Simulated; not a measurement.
## BePd (Pm-3m): heat capacity C_V against temperature, fitted and tested on a withheld row

System: BePd (Pm-3m), 1 Be and 1 Pd in the cell. Cell as run: a = 2.798, b = 2.798, c = 2.798 Å, angles 90.0, 90.0, 90.0°, 2 atoms. From the study “BePd (Pm-3m): phonons and vibrational spectra”.

Method: DFT PBEsol, scalar-relativistic, plane waves, PAW. Settings shared by all rows: cutoff 420 eV, 16×16×16 k-mesh, 4×4×4 q-mesh, Methfessel-Paxton occupations, smearing width 0.15 eV. These are harmonic frequencies at zero temperature: anharmonic shifts, linewidths and thermal expansion are left out.

Harmonic thermodynamic functions per atom, from the density of states. Interpolated from a 4×4×4 q mesh.

Computed values, one withheld:

```
temperature (K)  heat capacity C_V (J/mol-atom/K)
              0                              0.00
             50                              3.89
            100                             10.12
            200                             17.90
            300                                 ?
            400                             22.71
            500                             23.47
            600                             23.90
            700                             24.17
            800                             24.34
            900                             24.47
           1000                             24.56
```

Fit the rows given and predict the heat capacity C_V at temperature = 300 K.

**Law.** At high temperature the harmonic heat capacity approaches 3R as C_V = 3R (1 − Θ²/20T² + b/T⁴), a parabola in 1/T², with Θ the second-moment Debye temperature. Only rows above 0.85 × 3R are used. In symbols, C_V = c0 + c1 w + c2 w², w = 10⁴/T², with heat capacity C_V in J/mol-atom/K.

**Fit.** Least squares on 7 rows gives c0 = 24.9404, c1 = -38.8302 and c2 = 50.4484.

```
temperature (K)         w  computed     fit  computed − fit
            400    0.0625     22.71  22.711          -0.001
            500      0.04     23.47  23.468           0.002
            600  0.027778     23.90  23.901          -0.001
            700  0.020408     24.17  24.169           0.001
            800  0.015625     24.34  24.346          -0.006
            900  0.012346     24.47  24.469           0.001
           1000      0.01     24.56  24.557           0.003
```

The intercept, 24.94, stands against 3R = 24.94 J/(mol K). From the linear term, Θ = √(−20 × 10⁴ c1 / c0) = 558 K.

**Prediction.** At temperature = 300 K, w = 0.11111, so the law predicts 21.249 J/mol-atom/K. The computed value is 21.23 J/mol-atom/K, 0.019 below the prediction (0.1 % of it). The row lies beyond the fitted rows, so this is an extrapolation. The miss is 6.9 times the rms residual of the fit, 0.003.

The run (DFPT phonons, PBEsol, BePd, 2 atoms, k-mesh 16×16×16, cutoff 420 eV, q-mesh 4×4×4) took 4.2 min on 4 threads of Arm Neoverse V1, shared host.

[Logs are printed without paths, hosts, clocks, repeated set-up lines and the standing remarks that a program may print on its own settings, such as how far it seeks lower states.]

[Hosts, paths, dates, database ids (printed as entryN), source tags and the programs' standing remarks are cut or masked in the printed files.]
